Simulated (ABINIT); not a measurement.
```
ZrSiS (P4/nmm): zone-centre phonons
1.0
     3.50085    0.00000    0.00000
     0.00000    3.50085    0.00000
     0.00000    0.00000    7.95886
Zr Si S
2 2 2
Direct
  0.00000 0.50000 0.27140
  0.50000 0.00000 0.72860
  0.00000 0.00000 0.00000
  0.50000 0.50000 0.00000
  0.00000 0.50000 0.62038
  0.50000 0.00000 0.37962
# method: DFT LDA, scalar-relativistic, plane waves, PseudoDojo norm-conserving pseudopotentials
# program: ABINIT 10.8.3
# settings of one run: cutoff 29 Ha, 8×8×4 k-mesh, nonlocal form spherical harmonics, Gaussian occupations, smearing width 0.01 Ha, q point (0, 0, 0), tolvrs 1.00e-10
# notes: In a metal the frequencies hang on the k mesh and the smearing, most of all near Kohn anomalies.
# space group after relaxation: P4/nmm
# volume per atom: 16.3 Å³
# highest optical zone-centre mode (no LO-TO term): 361.3 cm⁻¹
# lowest optical zone-centre mode: 135.7 cm⁻¹
# imaginary optical modes at the zone centre (no q mesh in this session): none
```

Measured cost of this study's runs, whether or not they are used above (ABINIT, LDA, ZrSiS, 6 atoms), on shared hosts:

| run | k-mesh | cutoff | hardware | wall time |
| --- | --- | --- | --- | --- |
| single point | 6×6×2 | 29 Ha | 16 MPI ranks of Arm Neoverse V2 | 14 s |
| relax cell and atoms | 6×6×4 | 36 Ha | 16 MPI ranks of Arm Neoverse V2 | 5.7 min |
| single point | 8×8×4 | 29 Ha | 16 MPI ranks of Arm Neoverse V2 | 26 s |
| zone-centre linear response | 8×8×4 | 29 Ha | 16 MPI ranks of Arm Neoverse V2 | 3.2 min |
| zone-centre analysis | 8×8×4 | 29 Ha | 1 thread of Arm Neoverse V2 | 0.5 s |

Each time is that of one step. Some steps read the files of earlier runs, which need not all be listed here.

[Host names and launcher messages were left out of these logs when they were recorded.]

[Logs are printed without paths, hosts, clocks, repeated set-up lines and the standing remarks that a program may print on its own settings, such as how far it seeks lower states.]

[Hosts, paths, dates, database ids (printed as entryN), source tags and the programs' standing remarks are cut or masked in the printed files.]
